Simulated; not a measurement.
# V_S (+1) in a 128-atom cell of GaS (P6_3/mmc)

One charge state (+1) of a vacancy in GaS (P6_3/mmc), run in a cell of 128 host atoms with 1 S taken out.

Program: an electronic-structure code. Level of theory: plane-wave PAW DFT, PBEsol and PBE0 form with 0.163 exact exchange; relaxation and single points of a defect supercell at fixed charge in a uniform background. Results are calculated unless marked as measured.

This is a report of a sequence of runs, with most program output left out.

In doubt: a hybrid run on one k-point (steps 4, 5), which bears on gaps, levels and energies; the hybrid run may have settled on a false gap or state (step 5), so the values of those runs are not to be relied on.

### 1. Set-up

The cell holds 127 atoms: 64 Ga and 63 S. Cell: a = 14.274 Å, b = 14.274 Å, c = 16.023 Å, α = 90.0°, β = 90.0°, γ = 120.0°. It derives from GaS (space group P6_3/mmc). Nearest the centre at fractional (0.417, 0.583, 0.394): Ga80 at 2.33 Å, Ga41 at 2.33 Å, Ga49 at 2.33 Å, S61 at 3.57 Å, S22 at 3.57 Å, S93 at 3.57 Å, S14 at 3.57 Å, S46 at 3.57 Å. The cell carries charge +1.

Known beforehand: the electronic dielectric constant, (6.90, 6.90, 4.82), and the static one, (9.89, 9.89, 5.18), computed on the host (DFPT, PBEsol).

The cell's shortest repeat is 14.3 Å.

The total moment is held at 1 μB.

### 2. Relaxing the atoms, PBEsol

Each atom starts 0.08 Å or so off its site in a random direction: a symmetric start keeps its symmetry, and would miss off-centre moves and Jahn–Teller distortions. Forces are taken at one point at (¼, ¼, ¼). The cell holds 1 electron fewer than the neutral one, with a uniform background that keeps it neutral on the whole. The electron count is odd, so at least one spin is unpaired; this run locks the moment at 1 μB.

The input, qp1_M1.relax/input.yaml:

```yaml
crystal:
  lattice:
    - [3.56862319, 0.0, 0.0]
    - [-1.78431159, 3.09051834, 0.0]
    - [0.0, 0.0, 16.02250761]
  atoms:
    - { symbol: Ga, position: [0.333333, 0.666667, 0.32604] }
    - { symbol: Ga, position: [0.666667, 0.333333, 0.82604] }
    - { symbol: Ga, position: [0.666667, 0.333333, 0.67396] }
    - { symbol: Ga, position: [0.333333, 0.666667, 0.17396] }
    - { symbol: S, position: [0.333333, 0.666667, 0.89385] }
    - { symbol: S, position: [0.666667, 0.333333, 0.39385] }
    - { symbol: S, position: [0.666667, 0.333333, 0.10615] }
    - { symbol: S, position: [0.333333, 0.666667, 0.60615] }
  supercell: [4, 4, 1]
  defects: [{ vacancy: 53 }]
total_charge: 1
basis:
  ecutwfc: 420
  xc_grid: 2
hamiltonian:
  xc: pbesol
kpoints:
  mp_grid: { grid: [1, 1, 1], shift: [0.25, 0.25, 0.25] }
magnetization:
  spin_polarized: true
  initial_magnetization: 1
  spin_locking: { lock_magnetization: hard }
scf:
  occupations: { method: fixed }
  max_iter: 100
output:
  forces: true
  charged_corrections:
    epsilon: [6.9, 6.9, 4.82]
    static_epsilon: [9.89, 9.89, 5.18]
    defect_position: [0.416667, 0.583333, 0.393149]
relax:
  f_tol: 0.02
  max_steps: 60
  random_displacement: { amplitude: 0.08, seed: 7211 }
checkpoint:
  write: "../qp1_M1.relax.run"
  compress: false
  write_wavefunctions: true
  write_every: 100000
```

The run is started by

```sh
dft run input.yaml --threads 32 --pin off --max-ram 131891MiB --backend cuda --events-out ev --progress --plain --runs-dir out
```

The job ended after 12 s (1 × NVIDIA GB200 with 32 threads of Arm Neoverse V2, shared host; peak memory 5 GiB; 38 s of CPU time).

Relaxation path:

| step | energy less that of the first step (eV) | largest force component (eV/Å) |
| --- | --- | --- |
| 1 | 0.0000 | 1.9006 |
| 2 | -3.1454 | 0.5670 |
| 3 | -3.8131 | 0.0863 |
| 4 | -3.8233 | 0.0316 |
| 5 | -3.8248 | 0.0110 |

The atoms that moved most (Å, from the sites as typed, ahead of the random displacement, the mean shift of all atoms taken out):

| atom | dx | dy | dz | length |
| --- | --- | --- | --- | --- |
| Ga80 | -0.181 | -0.101 | -0.102 | 0.231 |
| Ga41 | -0.001 | 0.207 | -0.101 | 0.230 |
| Ga49 | 0.174 | -0.098 | -0.103 | 0.225 |
| S54 | -0.007 | 0.005 | -0.182 | 0.182 |
| Ga44 | -0.007 | 0.051 | -0.131 | 0.140 |
| Ga83 | -0.045 | -0.017 | -0.130 | 0.139 |
| S85 | -0.118 | 0.012 | -0.070 | 0.138 |
| Ga52 | 0.028 | -0.015 | -0.132 | 0.136 |

The largest force component ends at 0.0110 eV/Å, within the tolerance of 0.02 eV/Å. The energy fell by 3.82 eV, counted from the randomly displaced start.

The atoms nearest to the centre after the run:

| atom | distance (Å) |
| --- | --- |
| Ga41 | 2.202 |
| Ga80 | 2.202 |
| Ga49 | 2.204 |
| S85 | 3.455 |
| S61 | 3.456 |
| S22 | 3.457 |
| S46 | 3.459 |
| S93 | 3.464 |
| S14 | 3.466 |

### 3. Single point on the relaxed structure

Defect states can disperse in a cell of this size, so the energy is taken again at a 2×2×2 shifted mesh, on the relaxed structure. This run also reports how far each state near the gap is spread, and the spin density at the nuclei.

The sampling is now a 2×2×2 shifted mesh.

The input, qp1_M1.semi/input.yaml:

```yaml
crystal:
  checkpoint: "../qp1_M1.relax.run"
  host: checkpoint
total_charge: 1
basis:
  ecutwfc: 420
  xc_grid: 2
hamiltonian:
  xc: pbesol
kpoints:
  mp_grid: { grid: [2, 2, 2], shift: [0.5, 0.5, 0.5] }
magnetization:
  spin_polarized: true
  initial_magnetization: 1
  spin_locking: { lock_magnetization: hard }
scf:
  occupations: { method: fixed }
  max_iter: 100
output:
  forces: true
  charged_corrections:
    epsilon: [6.9, 6.9, 4.82]
    static_epsilon: [9.89, 9.89, 5.18]
    defect_position: [0.416667, 0.583333, 0.393149]
  eigenvalues: true
  eigenstates: { localisation: true }
  efg: {}
checkpoint:
  read: "../qp1_M1.relax.run"
  write: "../qp1_M1.semi.run"
  compress: false
  write_wavefunctions: false
  write_every: 100000
```

The job ended after 21 s (1 × NVIDIA GB200 with 32 threads; peak memory 6.8 GiB).

Under PBEsol at a 2×2×2 shifted mesh the largest force component on this structure is 0.04 eV/Å.

States next to the filling edge at the first k-point, on the run's own zero (eigenstates.tsv). The participation number counts the atoms that a state is spread over, of 127; bands count from 0.

| spin | band | energy (eV) | occupation | participation | largest share on | share |
| --- | --- | --- | --- | --- | --- | --- |
| down | 598 | 4.970 | 1.00 | 74.8 | S46 | 0.03 |
| down | 599 | 5.155 | 1.00 | 46.4 | S87 | 0.05 |
| down | 600 | 5.181 | 1.00 | 64.3 | S55 | 0.03 |
| down | 601 | 5.289 | 1.00 | 74.9 | Ga49 | 0.04 |
| down | 602 | 5.482 | 1.00 | 75.1 | S32 | 0.03 |
| down | 603 | 5.506 | 1.00 | 73.3 | S100 | 0.03 |
| down | 604 | 5.703 | 0.00 | 30.3 | Ga49 | 0.08 |
| down | 605 | 6.996 | 0.00 | 13.2 | Ga41 | 0.17 |
| down | 606 | 7.105 | 0.00 | 13.8 | Ga49 | 0.20 |
| down | 607 | 7.671 | 0.00 | 74.0 | Ga28 | 0.03 |
| down | 608 | 7.713 | 0.00 | 91.1 | Ga67 | 0.02 |
| up | 599 | 5.139 | 1.00 | 44.5 | S48 | 0.05 |
| up | 600 | 5.171 | 1.00 | 63.4 | S55 | 0.03 |
| up | 601 | 5.241 | 1.00 | 67.9 | Ga49 | 0.05 |
| up | 602 | 5.473 | 1.00 | 74.4 | S32 | 0.03 |
| up | 603 | 5.493 | 1.00 | 71.3 | S100 | 0.04 |
| up | 604 | 5.613 | 1.00 | 47.1 | Ga41 | 0.06 |
| up | 605 | 6.918 | 0.00 | 12.6 | Ga41 | 0.17 |
| up | 606 | 7.030 | 0.00 | 13.1 | Ga49 | 0.20 |
| up | 607 | 7.663 | 0.00 | 74.2 | Ga28 | 0.03 |
| up | 608 | 7.705 | 0.00 | 90.1 | Ga67 | 0.02 |
| up | 609 | 7.748 | 0.00 | 75.3 | Ga123 | 0.03 |

Under PBEsol at the first k-point of a 2×2×2 shifted mesh, the highest filled state is spin up, spread over 47 of 127 atoms, and the lowest empty one, 0.09 eV above it, is spin down, spread over 30 of 127 atoms.

The largest moments in the atoms' spheres: S54 0.03, S47 0.02, S15 0.02, S23 0.02, S86 0.02, S62 0.02 μB.

Isotropic hyperfine couplings from the contact spin densities (Fermi contact term with core polarisation, no dipolar part), the largest:

| atom | isotope | distance from the centre (Å) | contact spin density (e/Å³) | A (MHz) |
| --- | --- | --- | --- | --- |
| Ga44 | 69Ga | 4.17 | 0.659 | 105.0 |
| Ga52 | 69Ga | 4.18 | 0.655 | 104.5 |
| Ga83 | 69Ga | 4.17 | 0.652 | 104.0 |
| Ga41 | 69Ga | 2.20 | -0.198 | -31.6 |
| Ga80 | 69Ga | 2.20 | -0.183 | -29.2 |
| Ga49 | 69Ga | 2.20 | -0.177 | -28.3 |
| Ga9 | 69Ga | 4.28 | 0.125 | 19.9 |
| Ga88 | 69Ga | 4.27 | 0.121 | 19.4 |
| Ga72 | 69Ga | 4.27 | 0.120 | 19.1 |
| Ga19 | 69Ga | 5.74 | 0.0444 | 7.1 |

### 4. Relaxing the atoms, PBE0 form with 0.163 exact exchange

A change of functional changes the forces, most of all where a carrier localises, so the structure is relaxed again under PBE0 form with 0.163 exact exchange.

The sampling is now one point at (¼, ¼, ¼).

The input, qp1_M1.hrelax/input.yaml:

```yaml
crystal:
  checkpoint: "../qp1_M1.relax.run"
  host: checkpoint
total_charge: 1
basis:
  ecutwfc: 420
  xc_grid: 2
hamiltonian:
  xc: { preset: pbe0, exx: 0.163 }
kpoints:
  mp_grid: { grid: [1, 1, 1], shift: [0.25, 0.25, 0.25] }
magnetization:
  spin_polarized: true
  initial_magnetization: 1
  spin_locking: { lock_magnetization: hard }
scf:
  occupations: { method: fixed }
  max_iter: 100
output:
  forces: true
  charged_corrections:
    epsilon: [6.9, 6.9, 4.82]
    static_epsilon: [9.89, 9.89, 5.18]
    defect_position: [0.416667, 0.583333, 0.393149]
relax:
  f_tol: 0.03
  max_steps: 40
  escape_saddle: false
checkpoint:
  read: "../qp1_M1.relax.run"
  write: "../qp1_M1.hrelax.run"
  compress: false
  write_wavefunctions: true
  write_every: 100000
```

Wall time 4.4 min (1 × NVIDIA GB200 with 32 threads); peak memory 13 GiB.

Step by step:

| step | energy less that of the first step (eV) | largest force component (eV/Å) |
| --- | --- | --- |
| 1 | 0.0000 | 0.2748 |
| 2 | -0.0775 | 0.1706 |
| 3 | -0.0973 | 0.0947 |
| 4 | -0.1031 | 0.0674 |
| 5 | -0.1042 | 0.0121 |
| 6 | -0.1042 | 0.0121 |

The atoms that moved most (Å):

| atom | dx | dy | dz | length |
| --- | --- | --- | --- | --- |
| Ga80 | 0.152 | 0.086 | 0.003 | 0.175 |
| Ga41 | -0.001 | -0.174 | 0.003 | 0.174 |
| Ga49 | -0.152 | 0.084 | 0.005 | 0.174 |
| S22 | -0.028 | -0.006 | 0.062 | 0.069 |
| S14 | -0.016 | -0.018 | 0.064 | 0.068 |
| S85 | 0.030 | -0.004 | 0.059 | 0.066 |
| S93 | 0.008 | 0.023 | 0.062 | 0.066 |
| S46 | 0.017 | -0.021 | 0.061 | 0.066 |

The largest force component ends at 0.0121 eV/Å, within the tolerance of 0.03 eV/Å. The energy fell by 0.10 eV.

Neighbours of the ideal centre at the end:

| atom | distance (Å) |
| --- | --- |
| Ga41 | 2.349 |
| Ga80 | 2.349 |
| Ga49 | 2.350 |
| S61 | 3.484 |
| S22 | 3.484 |
| S85 | 3.484 |
| S46 | 3.484 |
| S93 | 3.488 |
| S14 | 3.488 |

### 5. Single point

The energy is taken again at the zone centre alone, on the same structure. This run also reports how far each state near the gap is spread, and the spin density at the nuclei.

The sampling is now the zone centre alone.

The input, qp1_M1.hyb/input.yaml:

```yaml
crystal:
  checkpoint: "../qp1_M1.hrelax.run"
  host: checkpoint
total_charge: 1
basis:
  ecutwfc: 420
  xc_grid: 2
hamiltonian:
  xc: { preset: pbe0, exx: 0.163 }
kpoints:
  mp_grid: { grid: [1, 1, 1] }
magnetization:
  spin_polarized: true
  initial_magnetization: 1
  spin_locking: { lock_magnetization: hard }
scf:
  occupations: { method: fixed }
  max_iter: 100
output:
  forces: true
  charged_corrections:
    epsilon: [6.9, 6.9, 4.82]
    static_epsilon: [9.89, 9.89, 5.18]
    defect_position: [0.416667, 0.583333, 0.393149]
  eigenvalues: true
  eigenstates: { localisation: true }
  efg: {}
checkpoint:
  read: "../qp1_M1.hrelax.run"
  write: "../qp1_M1.hyb.run"
  compress: false
  write_wavefunctions: false
  write_every: 100000
```

It took 39 s on 1 × NVIDIA GB200 with 32 threads; peak memory 5.8 GiB; 4.8 min of CPU time.

Under PBE0 form with 0.163 exact exchange at the zone centre alone the largest force component on this structure is 0.08 eV/Å.

Under PBE0 form with 0.163 exact exchange at the zone centre alone, the highest filled state is spin up, spread over 83 of 127 atoms, and the lowest empty one, 0.83 eV above it, is spin down, spread over 13 of 127 atoms.

The largest moments in the atoms' spheres: Ga41 0.03, Ga49 0.03, Ga80 0.03, S47 0.02, S86 0.02, S15 0.02 μB.

Isotropic hyperfine couplings from the contact spin densities (Fermi contact term with core polarisation, no dipolar part), the largest:

| atom | isotope | distance from the centre (Å) | contact spin density (e/Å³) | A (MHz) |
| --- | --- | --- | --- | --- |
| Ga44 | 69Ga | 4.19 | 1.34 | 213.2 |
| Ga83 | 69Ga | 4.19 | 1.33 | 212.2 |
| Ga52 | 69Ga | 4.19 | 1.33 | 211.7 |
| Ga80 | 69Ga | 2.35 | -0.416 | -66.3 |
| Ga41 | 69Ga | 2.35 | -0.415 | -66.2 |

From the caveats of place-levels on the PBE0 form with 0.163 exact exchange run of this state at the zone centre alone, each cut to its opening words:

- charge +1 (1 μB): its energy less the host's errs by more the larger the cell: their exchange is not summed between the same points
- charge +1 (1 μB): how wide its charge is, is not read beside other atoms or cores, and a band state would take no correction
- charge +1 (1 μB): its only k-point is the zone centre, where a defect's energies can be off by tenths of an eV or more
- charge +1 (1 μB): the runs asked with it sum their exact exchange in different ways (point_sum, exchange_by_convolution), which can shift its energy, forces and levels: set [...]
- charge +1 (1 μB): its displacements don't fall off away from the defect: farther atoms stand 0.012 Å off the host's places
- charge +1 (1 μB): flagged: stability check not made

### 6. What came out

* charge: +1
* total moment: 1.00 μB, locked in the input
* energy gained in the first finished relaxation of this state as set up: 3.82 eV, from the randomly displaced start
* largest displacement from the ideal sites (PBE0 form with 0.163 exact exchange): 0.15 Å, counted against the far atoms
* atoms nearest to the centre (PBE0 form with 0.163 exact exchange): Ga 2.35, Ga 2.35, Ga 2.35, S 3.48, S 3.48, S 3.48, S 3.48, S 3.49, S 3.49 Å
* correction by place-levels, image charge and alignment (PBE0 form with 0.163 exact exchange): 0.09 eV
* highest filled state at the first k-point (PBEsol, 2×2×2 shifted mesh): spin up, spread over 47 of 127 atoms
* lowest empty state at the first k-point (PBEsol, 2×2×2 shifted mesh): 0.09 eV above it, spin down, spread over 30 of 127 atoms
* largest moment in an atom's sphere (PBEsol, 2×2×2 shifted mesh): 0.03 μB on S54, 4.8 Å from the centre
* highest filled state at the first k-point (PBE0 form with 0.163 exact exchange, zone centre alone): spin up, spread over 83 of 127 atoms
* lowest empty state at the first k-point (PBE0 form with 0.163 exact exchange, zone centre alone): 0.83 eV above it, spin down, spread over 13 of 127 atoms
* largest moment in an atom's sphere (PBE0 form with 0.163 exact exchange, zone centre alone): 0.03 μB on Ga41, 2.3 Å from the centre; 2 others come within a tenth of that
* largest contact hyperfine coupling (PBE0 form with 0.163 exact exchange, zone centre alone): 213 MHz (69Ga, Ga44)

What this shows: At charge +1 the cell relaxes by 3.82 eV from its start (a figure that depends in part on that start) in its first finished relaxation; after the last one (PBE0 form with 0.163 exact exchange) atoms stand up to 0.15 Å from the ideal sites; at the first k-point (PBEsol, 2×2×2 shifted mesh) the highest filled state is spread over 47 of 127 atoms and the lowest empty one lies 0.09 eV above it. place-levels (PBE0 form with 0.163 exact exchange) holds charge +1 at 1 μB, and puts (+2/+1) at -0.04 eV and (+1/0) at 0.19 eV above the valence top, with a gap of 2.74 eV. The energy fell by 3.825 eV from the randomly displaced start; against the sites as typed, Ga80 ends farthest off, by 0.23 Å, once the mean shift is taken out. Under PBEsol at a 2×2×2 shifted mesh, the place-levels run that reads this state adds a band-filling term of -0.11 eV, which it does where it finds carriers beyond a band edge of the host. Under PBEsol the spin or a carrier reads as spread out; as far as it is, those hyperfine couplings shrink as the cell grows and aren't those of a centre alone. Under PBE0 form with 0.163 exact exchange, first to last step the energy falls by 0.104 eV; the largest move, 0.17 Å, is that of Ga80 and 2 other atoms alike. Limits (PBE0 form with 0.163 exact exchange results): no wide search over starts, one cell size, no temperature.

[Logs are printed without paths, hosts, clocks, repeated set-up lines and the standing remarks that a program may print on its own settings, such as how far it seeks lower states.]

[Hosts, paths, dates, database ids (printed as entryN), source tags and the programs' standing remarks are cut or masked in the printed files.]

[A defect's name tells the site on which it was built; relaxed atoms can leave that site.]

[For some hosts the program warned that the k-mesh of the response run may be too coarse for force constants and the static dielectric constant; such warnings are not shown here.]
